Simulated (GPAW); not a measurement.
Computed results, one entry a study.

**As on a B site (antisite) in BAs: the As K absorption edge**

The cell holds 16 atoms: 9 As and 7 B. Its edges and angles: a = 6.756 Å, b = 6.756 Å, c = 6.756 Å, α = 60.0°, β = 60.0°, γ = 60.0°. It derives from BAs. As on a B site (antisite), neutral, in a 16-site supercell of BAs, atoms relaxed.

| Property | Result |
| --- | --- |
| method | X-ray absorption from dipole matrix elements to empty bands, plane-wave PAW PBE (and 2 further levels or steps) |
| program | GPAW 26.7.0 |
| settings of one run | absorber element As, edge K, core hole XCH, cutoff 400 eV, 3×3×3 k-mesh, smearing width 0.1 eV, charge keyword -1 e, hole distance 6.756 Å, k mesh spectrum 4×4×4, empty bands 104, core width tabulated 2.14 eV |
| cost | 6 runs, 7.9 min in all on 4 MPI ranks of Arm Neoverse V1, shared host (the runs of this entry) |
| notes | The script folds with a Gaussian, whereas the core hole’s own line is a Lorentzian, so the onset is too steep and the first peak too high. |
| absorber and edge | As K, atom 9 of the ground-state input (counted from 1) |
| surroundings | 4 As at 2.33 Å (tetrahedral; the defect atom itself) |
| highest intensity below 22 eV | 2.2 eV above the zero, height 1.73 |

The As K edge of atom 9, with 4 As at 2.33 Å (tetrahedral; the defect atom itself), has its highest intensity of the first 22 eV at 2.2 eV above the zero, 1.7 times the mean level of the first 20 eV (Gaussian full width 2.14 eV up to 4 eV, rising linearly to 3.5 eV at 25 eV). The As K spectra of the 3 sites differ in shape by up to 34 % r.m.s. after the best shift, and their zeros spread over 0.86 eV.

[Hosts, paths, dates, database ids (printed as entryN), source tags and the programs' standing remarks are cut or masked in the printed files.]

[Lists of maxima count a maximum above −3 eV only where it reaches 4 % of the highest in the window and stands out from its surroundings by 2 % of it (1.5 % where it reaches 55 %); shoulders and weaker maxima are passed over, and of the rest the first, up to two pre-edge ones and the few strongest are named.]
